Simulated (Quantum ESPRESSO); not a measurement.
## How cutoff, mesh and threshold together moves the magnetism of Mn2Sb

Two starts of Mn2Sb are run at each rung of cutoff, mesh and threshold together.

Calculated with Quantum ESPRESSO 7.5; PBEsol; plane waves with GBRV 1.5 PBEsol potentials, no spin-orbit coupling (settings of the first rung).

**1. Set-up**

It takes space group P4/nmm (No. 129, tetragonal). Conventional cell: a = 4.078 Å, b = 4.078 Å, c = 6.557 Å, α = 90.00°, β = 90.00°, γ = 90.00°. Nearest to Mn lie 4 Sb at 2.74 Å and 8 Mn at 2.79 to 2.88 Å. Mn has 4 Mn at 2.79 Å and 5 Sb at 2.83 to 2.88 Å nearest. Sb has 9 Mn at 2.74 to 2.88 Å nearest. Farther neighbours are not listed.

As a file:

```cif
data_structure
_symmetry_space_group_name_H-M 'P 1'
_symmetry_Int_Tables_number 1
_cell_length_a 4.0780
_cell_length_b 4.0780
_cell_length_c 6.5570
_cell_angle_alpha 90.000
_cell_angle_beta 90.000
_cell_angle_gamma 90.000
_cell_volume 109.04
loop_
_atom_site_label
_atom_site_type_symbol
_atom_site_fract_x
_atom_site_fract_y
_atom_site_fract_z
_atom_site_occupancy
Mn1 Mn 0.00000 0.00000 0.00000 1
Mn2 Mn 0.50000 0.50000 0.00000 1
Mn3 Mn 0.50000 0.00000 0.28970 1
Mn4 Mn 0.00000 0.50000 0.71030 1
Sb5 Sb 0.50000 0.00000 0.72070 1
Sb6 Sb 0.00000 0.50000 0.27930 1
```

The cell comes from the Crystallography Open Database.

**2. Rung 1, start ferro ++++**

File pw.in:

```
&CONTROL
  calculation = 'scf'
  prefix = 'pwscf'
  outdir = './tmp'
  pseudo_dir = './pseudo'
  disk_io = 'nowf'
/
&SYSTEM
  ibrav = 0
  celldm(1) = 8
  nat = 6
  ntyp = 2
  ecutwfc = 22
  ecutrho = 154
  nbnd = 64
  occupations = 'smearing'
  smearing = 'fd'
  degauss = 0.00734986
  nspin = 2
  starting_magnetization(1) = 0.2333
  starting_magnetization(2) = 0
/
&ELECTRONS
  conv_thr = 6d-06
  electron_maxstep = 150
  mixing_beta = 0.3
/
ATOMIC_SPECIES
Mn     54.9380 mn_pbesol_v1.5.uspp.F.UPF
Sb    121.7600 sb_pbesol_v1.4.uspp.F.UPF
CELL_PARAMETERS alat
   0.9632878920280    0.0000000000000    0.0000000000000
   0.0000000000000    0.9632878920280    0.0000000000000
   0.0000000000000    0.0000000000000    1.5488667748964
ATOMIC_POSITIONS crystal
Mn      0.0000000000    0.0000000000    0.0000000000
Mn      0.5000000000    0.5000000000    0.0000000000
Mn      0.5000000000    0.0000000000    0.2897000000
Mn      0.0000000000    0.5000000000    0.7103000000
Sb      0.5000000000    0.0000000000    0.7207000000
Sb      0.0000000000    0.5000000000    0.2793000000
K_POINTS automatic
4 4 2 0 0 0
```

Launch:

```sh
$ OMP_NUM_THREADS=1 mpirun -n 4 pw.x -nk 4 -in pw.in > pw.out
```

What it wrote:

```text
Program PWSCF v.7.5 starts

     Message from routine setup:
     using ibrav=0 with symmetry is DISCOURAGED, use correct ibrav instead

     K-points division:     npool     =       4
     Subspace diagonalization in iterative solution of the eigenvalue problem:

     bravais-lattice index     =            0
     lattice parameter (alat)  =       8.0000  a.u.
     unit-cell volume          =     735.8617 (a.u.)^3
     number of atoms/cell      =            6
     number of atomic types    =            2
     number of electrons       =        90.00
     number of Kohn-Sham states=           64
     kinetic-energy cutoff     =      22.0000  Ry
     charge density cutoff     =     154.0000  Ry
     scf convergence threshold =      6.0E-06
     mixing beta               =       0.3000
     number of iterations used =            8  plain     mixing
     Exchange-correlation= SLA  PW   PSX  PSC
                           (   1   4  10   8   0   0   0)

     celldm(1)=   8.000000  celldm(2)=   0.000000  celldm(3)=   0.000000
     celldm(4)=   0.000000  celldm(5)=   0.000000  celldm(6)=   0.000000

     crystal axes: (cart. coord. in units of alat)
               a(1) = (   0.963288   0.000000   0.000000 )
               a(2) = (   0.000000   0.963288   0.000000 )
               a(3) = (   0.000000   0.000000   1.548867 )

     reciprocal axes: (cart. coord. in units 2 pi/alat)
               b(1) = (  1.038111  0.000000  0.000000 )
               b(2) = (  0.000000  1.038111  0.000000 )
               b(3) = (  0.000000  0.000000  0.645633 )

     PseudoPot. # 1 for Mn read from file:
     mn_pbesol_v1.5.uspp.F.UPF
     Pseudo is Ultrasoft + core correction, Zval = 15.0

     PseudoPot. # 2 for Sb read from file:
     sb_pbesol_v1.4.uspp.F.UPF
     Pseudo is Ultrasoft + core correction, Zval = 15.0

     atomic species   valence    mass     pseudopotential
     Mn               15.00    54.93800     Mn( 1.00)
     Sb               15.00   121.76000     Sb( 1.00)

     Starting magnetic structure
     atomic species   magnetization
     Mn              0.233
     Sb              0.000

     16 Sym. Ops., with inversion, found ( 8 have fractional translation)

   Cartesian axes

     site n.     atom                  positions (alat units)
         1        Mn     tau(   1) = (   0.0000000   0.0000000   0.0000000  )
         2        Mn     tau(   2) = (   0.4816439   0.4816439   0.0000000  )
         3        Mn     tau(   3) = (   0.4816439   0.0000000   0.4487067  )
         4        Mn     tau(   4) = (   0.0000000   0.4816439   1.1001601  )
         5        Sb     tau(   5) = (   0.4816439   0.0000000   1.1162683  )
         6        Sb     tau(   6) = (   0.0000000   0.4816439   0.4325985  )

     number of k points=    12  Fermi-Dirac smearing, width (Ry)=  0.0073
                       cart. coord. in units 2pi/alat
        k(    1) = (   0.0000000   0.0000000   0.0000000), wk =   0.0312500
        k(    2) = (   0.0000000   0.0000000  -0.3228167), wk =   0.0312500
        k(    3) = (   0.0000000   0.2595278   0.0000000), wk =   0.1250000
        k(    4) = (   0.0000000   0.2595278  -0.3228167), wk =   0.1250000
        k(    5) = (   0.0000000  -0.5190556   0.0000000), wk =   0.0625000
        [... 7 further k-points ...]

     Dense  grid:    23709 G-vectors     FFT dimensions: (  32,  32,  50)

     Smooth grid:    10353 G-vectors     FFT dimensions: (  24,  24,  40)

     Check: negative core charge=   -0.000060
     Generating pointlists ...
     new r_m :   0.2671 (alat units)  2.1364 (a.u.) for type    1
     new r_m :   0.2671 (alat units)  2.1364 (a.u.) for type    2

     Initial potential from superposition of free atoms

     starting charge      85.9997, renormalised to      90.0000
     Starting wfcs are   70 randomized atomic wfcs

     Self-consistent Calculation

     iteration #  1     ecut=    22.00 Ry     beta= 0.30
     Davidson diagonalization with overlap
     ethr =  1.00E-02,  avg # of iterations =  4.1

     total energy              =   -1205.06219593 Ry
     estimated scf accuracy    <      19.04800601 Ry

     total magnetization       =     8.15 Bohr mag/cell
     absolute magnetization    =     8.32 Bohr mag/cell

     iteration #  2     ecut=    22.00 Ry     beta= 0.30
     Davidson diagonalization with overlap
     ethr =  1.00E-02,  avg # of iterations =  2.7

     total energy              =   -1205.31068940 Ry
     estimated scf accuracy    <      34.98045252 Ry

     total magnetization       =     8.80 Bohr mag/cell
     absolute magnetization    =     8.89 Bohr mag/cell

     [... further iterations left out ...]

     iteration # 13     ecut=    22.00 Ry     beta= 0.30
     Davidson diagonalization with overlap
     ethr =  1.54E-08,  avg # of iterations =  2.1

     negative rho (up, down):  0.000E+00 1.557E-04

     total energy              =   -1209.78112075 Ry
     estimated scf accuracy    <       0.00000712 Ry

     total magnetization       =    13.74 Bohr mag/cell
     absolute magnetization    =    14.32 Bohr mag/cell

     iteration # 14     ecut=    22.00 Ry     beta= 0.30
     Davidson diagonalization with overlap
     ethr =  7.91E-09,  avg # of iterations =  2.3

     negative rho (up, down):  0.000E+00 1.323E-04

     Magnetic moment per site  (integrated on atomic sphere of radius R)
     atom   1 (R=0.267)  charge= 13.7391  magn=  3.0848
     atom   2 (R=0.267)  charge= 13.7391  magn=  3.0848
     atom   3 (R=0.267)  charge= 13.5796  magn=  3.6799
     atom   4 (R=0.267)  charge= 13.5796  magn=  3.6799
     atom   5 (R=0.267)  charge= 12.3911  magn= -0.0802
     atom   6 (R=0.267)  charge= 12.3911  magn= -0.0802

     End of self-consistent calculation

     [... lines left out ...]
     the Fermi energy is    13.5992 ev

!    total energy              =   -1209.78115389 Ry
     estimated scf accuracy    <       0.00000327 Ry
     smearing contrib. (-TS)   =      -0.01361148 Ry
     internal energy E=F+TS    =   -1209.76754241 Ry

     The total energy is F=E-TS. E is the sum of the following terms:
     one-electron contribution =    -615.15108125 Ry
     hartree contribution      =     350.87845552 Ry
     xc contribution           =    -191.66411307 Ry
     ewald contribution        =    -753.83080361 Ry

     total magnetization       =    13.78 Bohr mag/cell
     absolute magnetization    =    14.36 Bohr mag/cell

     convergence has been achieved in  14 iterations

=------------------------------------------------------------------------------=
   JOB DONE.
=------------------------------------------------------------------------------=
```

Wall time 16 s (4 MPI ranks of Arm Neoverse V1, shared host); peak memory 0.34 GiB; 63 s of CPU time.

Spin moment in the atom's sphere by atom:

```
atom  spin moment in the atom's sphere (μB)
 Mn1                                   3.08
 Mn2                                   3.08
 Mn3                                   3.68
 Mn4                                   3.68
 Sb5                                  -0.08
 Sb6                                  -0.08
```

Read from the output:

| Property | Result |
| --- | --- |
| magnetization | 13.78 μB |
| final state | ferromagnetic |

**3. Rung 1, start antiferro ++--**

File pw.in:

```
&CONTROL
  calculation = 'scf'
  prefix = 'pwscf'
  outdir = './tmp'
  pseudo_dir = './pseudo'
  disk_io = 'nowf'
/
&SYSTEM
  ibrav = 0
  celldm(1) = 8
  nat = 6
  ntyp = 3
  ecutwfc = 22
  ecutrho = 154
  nbnd = 57
  occupations = 'smearing'
  smearing = 'fd'
  degauss = 0.00734986
  nspin = 2
  starting_magnetization(1) = 0.2333
  starting_magnetization(2) = -0.2333
  starting_magnetization(3) = 0
/
&ELECTRONS
  conv_thr = 6d-06
  electron_maxstep = 150
  mixing_beta = 0.3
/
ATOMIC_SPECIES
Mn1    54.9380 mn_pbesol_v1.5.uspp.F.UPF
Mn2    54.9380 mn_pbesol_v1.5.uspp.F.UPF
Sb    121.7600 sb_pbesol_v1.4.uspp.F.UPF
CELL_PARAMETERS alat
   0.9632878920280    0.0000000000000    0.0000000000000
   0.0000000000000    0.9632878920280    0.0000000000000
   0.0000000000000    0.0000000000000    1.5488667748964
ATOMIC_POSITIONS crystal
Mn1     0.0000000000    0.0000000000    0.0000000000
Mn1     0.5000000000    0.5000000000    0.0000000000
Mn2     0.5000000000    0.0000000000    0.2897000000
Mn2     0.0000000000    0.5000000000    0.7103000000
Sb      0.5000000000    0.0000000000    0.7207000000
Sb      0.0000000000    0.5000000000    0.2793000000
K_POINTS automatic
4 4 2 0 0 0
```

What it wrote:

```text
     [... lines left out ...]
Program PWSCF v.7.5 starts
     [... lines left out ...]
     number of atoms/cell      =            6
     [... lines left out ...]
     number of electrons       =        90.00
     number of Kohn-Sham states=           57
     kinetic-energy cutoff     =      22.0000  Ry
     charge density cutoff     =     154.0000  Ry
     scf convergence threshold =      6.0E-06
     [... lines left out ...]
     16 Sym. Ops., with inversion, found ( 8 have fractional translation)
     [... lines left out ...]
     number of k points=    12  Fermi-Dirac smearing, width (Ry)=  0.0073
     [... lines left out ...]
     iteration # 15     ecut=    22.00 Ry     beta= 0.30
     [... lines left out ...]
     Magnetic moment per site  (integrated on atomic sphere of radius R)
     atom   1 (R=0.267)  charge= 13.7366  magn=  3.0355
     atom   2 (R=0.267)  charge= 13.7366  magn=  3.0355
     atom   3 (R=0.272)  charge= 13.6367  magn= -3.7978
     atom   4 (R=0.272)  charge= 13.6367  magn= -3.7978
     atom   5 (R=0.267)  charge= 12.4072  magn= -0.0267
     atom   6 (R=0.267)  charge= 12.4072  magn= -0.0267
     [... lines left out ...]
     the Fermi energy is    13.6521 ev
!    total energy              =   -1209.79955874 Ry
     estimated scf accuracy    <       0.00000467 Ry
     smearing contrib. (-TS)   =      -0.01112091 Ry
     [... lines left out ...]
     total magnetization       =    -1.77 Bohr mag/cell
     absolute magnetization    =    14.50 Bohr mag/cell
     convergence has been achieved in  15 iterations
```

The job ended after 16 s (4 MPI ranks; peak memory 0.34 GiB; 66 s of CPU time).

Spin moment in the atom's sphere by atom:

```
atom  spin moment in the atom's sphere (μB)
 Mn1                                   3.04
 Mn2                                   3.04
 Mn3                                  -3.80
 Mn4                                  -3.80
 Sb5                                  -0.03
 Sb6                                  -0.03
```

Numbers from this step:

- magnetization: -1.771 μB
- final state: ferrimagnetic

**4. Rung 2, start ferro ++++**

File pw.in:

```
&CONTROL
  calculation = 'scf'
  prefix = 'pwscf'
  outdir = './tmp'
  pseudo_dir = './pseudo'
  disk_io = 'nowf'
/
&SYSTEM
  ibrav = 0
  celldm(1) = 8
  nat = 6
  ntyp = 2
  ecutwfc = 30
  ecutrho = 210
  nbnd = 64
  occupations = 'smearing'
  smearing = 'fd'
  degauss = 0.00734986
  nspin = 2
  starting_magnetization(1) = 0.2333
  starting_magnetization(2) = 0
/
&ELECTRONS
  conv_thr = 6d-07
  electron_maxstep = 150
  mixing_beta = 0.3
/
ATOMIC_SPECIES
Mn     54.9380 mn_pbesol_v1.5.uspp.F.UPF
Sb    121.7600 sb_pbesol_v1.4.uspp.F.UPF
CELL_PARAMETERS alat
   0.9632878920280    0.0000000000000    0.0000000000000
   0.0000000000000    0.9632878920280    0.0000000000000
   0.0000000000000    0.0000000000000    1.5488667748964
ATOMIC_POSITIONS crystal
Mn      0.0000000000    0.0000000000    0.0000000000
Mn      0.5000000000    0.5000000000    0.0000000000
Mn      0.5000000000    0.0000000000    0.2897000000
Mn      0.0000000000    0.5000000000    0.7103000000
Sb      0.5000000000    0.0000000000    0.7207000000
Sb      0.0000000000    0.5000000000    0.2793000000
K_POINTS automatic
4 4 4 0 0 0
```

What it wrote:

```text
     [... lines left out ...]
Program PWSCF v.7.5 starts
     [... lines left out ...]
     number of atoms/cell      =            6
     [... lines left out ...]
     number of electrons       =        90.00
     number of Kohn-Sham states=           64
     kinetic-energy cutoff     =      30.0000  Ry
     charge density cutoff     =     210.0000  Ry
     scf convergence threshold =      6.0E-07
     [... lines left out ...]
     16 Sym. Ops., with inversion, found ( 8 have fractional translation)
     [... lines left out ...]
     number of k points=    18  Fermi-Dirac smearing, width (Ry)=  0.0073
     [... lines left out ...]
     iteration # 16     ecut=    30.00 Ry     beta= 0.30
     [... lines left out ...]
     Magnetic moment per site  (integrated on atomic sphere of radius R)
     atom   1 (R=0.267)  charge= 13.7431  magn=  2.7978
     atom   2 (R=0.267)  charge= 13.7431  magn=  2.7978
     atom   3 (R=0.267)  charge= 13.5845  magn=  3.6371
     atom   4 (R=0.267)  charge= 13.5845  magn=  3.6371
     atom   5 (R=0.267)  charge= 12.3692  magn= -0.0858
     atom   6 (R=0.267)  charge= 12.3692  magn= -0.0858
     [... lines left out ...]
     the Fermi energy is    13.6068 ev
!    total energy              =   -1213.27653669 Ry
     estimated scf accuracy    <       0.00000010 Ry
     smearing contrib. (-TS)   =      -0.01534423 Ry
     [... lines left out ...]
     total magnetization       =    13.04 Bohr mag/cell
     absolute magnetization    =    13.68 Bohr mag/cell
     convergence has been achieved in  16 iterations
```

The job ended after 40 s (4 MPI ranks; peak memory 0.48 GiB).

Read from the output:

```yaml
magnetization: 13.04 μB
final_state: ferromagnetic
largest_moment: 3.637 μB
```

**5. Rung 2, start antiferro ++--**

File pw.in:

```
&CONTROL
  calculation = 'scf'
  prefix = 'pwscf'
  outdir = './tmp'
  pseudo_dir = './pseudo'
  disk_io = 'nowf'
/
&SYSTEM
  ibrav = 0
  celldm(1) = 8
  nat = 6
  ntyp = 3
  ecutwfc = 30
  ecutrho = 210
  nbnd = 57
  occupations = 'smearing'
  smearing = 'fd'
  degauss = 0.00734986
  nspin = 2
  starting_magnetization(1) = 0.2333
  starting_magnetization(2) = -0.2333
  starting_magnetization(3) = 0
/
&ELECTRONS
  conv_thr = 6d-07
  electron_maxstep = 150
  mixing_beta = 0.3
/
ATOMIC_SPECIES
Mn1    54.9380 mn_pbesol_v1.5.uspp.F.UPF
Mn2    54.9380 mn_pbesol_v1.5.uspp.F.UPF
Sb    121.7600 sb_pbesol_v1.4.uspp.F.UPF
CELL_PARAMETERS alat
   0.9632878920280    0.0000000000000    0.0000000000000
   0.0000000000000    0.9632878920280    0.0000000000000
   0.0000000000000    0.0000000000000    1.5488667748964
ATOMIC_POSITIONS crystal
Mn1     0.0000000000    0.0000000000    0.0000000000
Mn1     0.5000000000    0.5000000000    0.0000000000
Mn2     0.5000000000    0.0000000000    0.2897000000
Mn2     0.0000000000    0.5000000000    0.7103000000
Sb      0.5000000000    0.0000000000    0.7207000000
Sb      0.0000000000    0.5000000000    0.2793000000
K_POINTS automatic
4 4 4 0 0 0
```

What it wrote:

```text
     [... lines left out ...]
Program PWSCF v.7.5 starts
     [... lines left out ...]
     number of atoms/cell      =            6
     [... lines left out ...]
     number of electrons       =        90.00
     number of Kohn-Sham states=           57
     kinetic-energy cutoff     =      30.0000  Ry
     charge density cutoff     =     210.0000  Ry
     scf convergence threshold =      6.0E-07
     [... lines left out ...]
     16 Sym. Ops., with inversion, found ( 8 have fractional translation)
     [... lines left out ...]
     number of k points=    18  Fermi-Dirac smearing, width (Ry)=  0.0073
     [... lines left out ...]
     iteration # 18     ecut=    30.00 Ry     beta= 0.30
     [... lines left out ...]
     Magnetic moment per site  (integrated on atomic sphere of radius R)
     atom   1 (R=0.267)  charge= 13.7386  magn=  2.7913
     atom   2 (R=0.267)  charge= 13.7386  magn=  2.7913
     atom   3 (R=0.272)  charge= 13.6397  magn= -3.7349
     atom   4 (R=0.272)  charge= 13.6397  magn= -3.7349
     atom   5 (R=0.267)  charge= 12.3882  magn= -0.0180
     atom   6 (R=0.267)  charge= 12.3882  magn= -0.0180
     [... lines left out ...]
     the Fermi energy is    13.6455 ev
!    total energy              =   -1213.30884056 Ry
     estimated scf accuracy    <       0.00000034 Ry
     smearing contrib. (-TS)   =      -0.01062491 Ry
     [... lines left out ...]
     total magnetization       =    -2.11 Bohr mag/cell
     absolute magnetization    =    13.84 Bohr mag/cell
     convergence has been achieved in  18 iterations
```

It took 42 s on 4 MPI ranks; peak memory 0.48 GiB; 2.8 min of CPU time.

Read from the output:

```
magnetization  : -2.106 μB
final state    : ferrimagnetic
largest moment : 3.735 μB
```

**6. Rung 3, start ferro ++++**

File pw.in:

```
&CONTROL
  calculation = 'scf'
  prefix = 'pwscf'
  outdir = './tmp'
  pseudo_dir = './pseudo'
  disk_io = 'nowf'
/
&SYSTEM
  ibrav = 0
  celldm(1) = 8
  nat = 6
  ntyp = 2
  ecutwfc = 40
  ecutrho = 280
  nbnd = 64
  occupations = 'smearing'
  smearing = 'fd'
  degauss = 0.00734986
  nspin = 2
  starting_magnetization(1) = 0.2333
  starting_magnetization(2) = 0
/
&ELECTRONS
  conv_thr = 1.2d-08
  electron_maxstep = 150
  mixing_beta = 0.3
/
ATOMIC_SPECIES
Mn     54.9380 mn_pbesol_v1.5.uspp.F.UPF
Sb    121.7600 sb_pbesol_v1.4.uspp.F.UPF
CELL_PARAMETERS alat
   0.9632878920280    0.0000000000000    0.0000000000000
   0.0000000000000    0.9632878920280    0.0000000000000
   0.0000000000000    0.0000000000000    1.5488667748964
ATOMIC_POSITIONS crystal
Mn      0.0000000000    0.0000000000    0.0000000000
Mn      0.5000000000    0.5000000000    0.0000000000
Mn      0.5000000000    0.0000000000    0.2897000000
Mn      0.0000000000    0.5000000000    0.7103000000
Sb      0.5000000000    0.0000000000    0.7207000000
Sb      0.0000000000    0.5000000000    0.2793000000
K_POINTS automatic
8 8 4 0 0 0
```

What it wrote:

```text
     [... lines left out ...]
Program PWSCF v.7.5 starts
     [... lines left out ...]
     number of atoms/cell      =            6
     [... lines left out ...]
     number of electrons       =        90.00
     number of Kohn-Sham states=           64
     kinetic-energy cutoff     =      40.0000  Ry
     charge density cutoff     =     280.0000  Ry
     scf convergence threshold =      1.2E-08
     [... lines left out ...]
     16 Sym. Ops., with inversion, found ( 8 have fractional translation)
     [... lines left out ...]
     number of k points=    45  Fermi-Dirac smearing, width (Ry)=  0.0073
     [... lines left out ...]
     iteration # 18     ecut=    40.00 Ry     beta= 0.30
     [... lines left out ...]
     Magnetic moment per site  (integrated on atomic sphere of radius R)
     atom   1 (R=0.267)  charge= 13.7422  magn=  2.7812
     atom   2 (R=0.267)  charge= 13.7422  magn=  2.7812
     atom   3 (R=0.267)  charge= 13.5845  magn=  3.6062
     atom   4 (R=0.267)  charge= 13.5845  magn=  3.6062
     atom   5 (R=0.267)  charge= 12.3681  magn= -0.0912
     atom   6 (R=0.267)  charge= 12.3681  magn= -0.0912
     [... lines left out ...]
     the Fermi energy is    13.6121 ev
!    total energy              =   -1213.42570911 Ry
     estimated scf accuracy    <          5.5E-09 Ry
     smearing contrib. (-TS)   =      -0.01448935 Ry
     [... lines left out ...]
     total magnetization       =    12.91 Bohr mag/cell
     absolute magnetization    =    13.58 Bohr mag/cell
     convergence has been achieved in  18 iterations
```

Wall time 2.4 min (4 MPI ranks); peak memory 0.81 GiB; 9.6 min of CPU time.

This step gave:

```yaml
magnetization: 12.91 μB
final_state: ferromagnetic
largest_moment: 3.606 μB
```

[end of part 1 of 2]

[Logs and program files are shortened in this print: banners, set-up blocks, solver, clock and traceback lines can be left out without a mark of their own.]

[Logs are printed without paths, hosts, clocks, repeated set-up lines and the standing remarks that a program may print on its own settings, such as how far it seeks lower states.]

[Hosts, paths, dates, database ids (printed as entryN), source tags and the programs' standing remarks are cut or masked in the printed files.]

[Where a cell is said to come from a database of computed structures, the database is the Materials Project.]
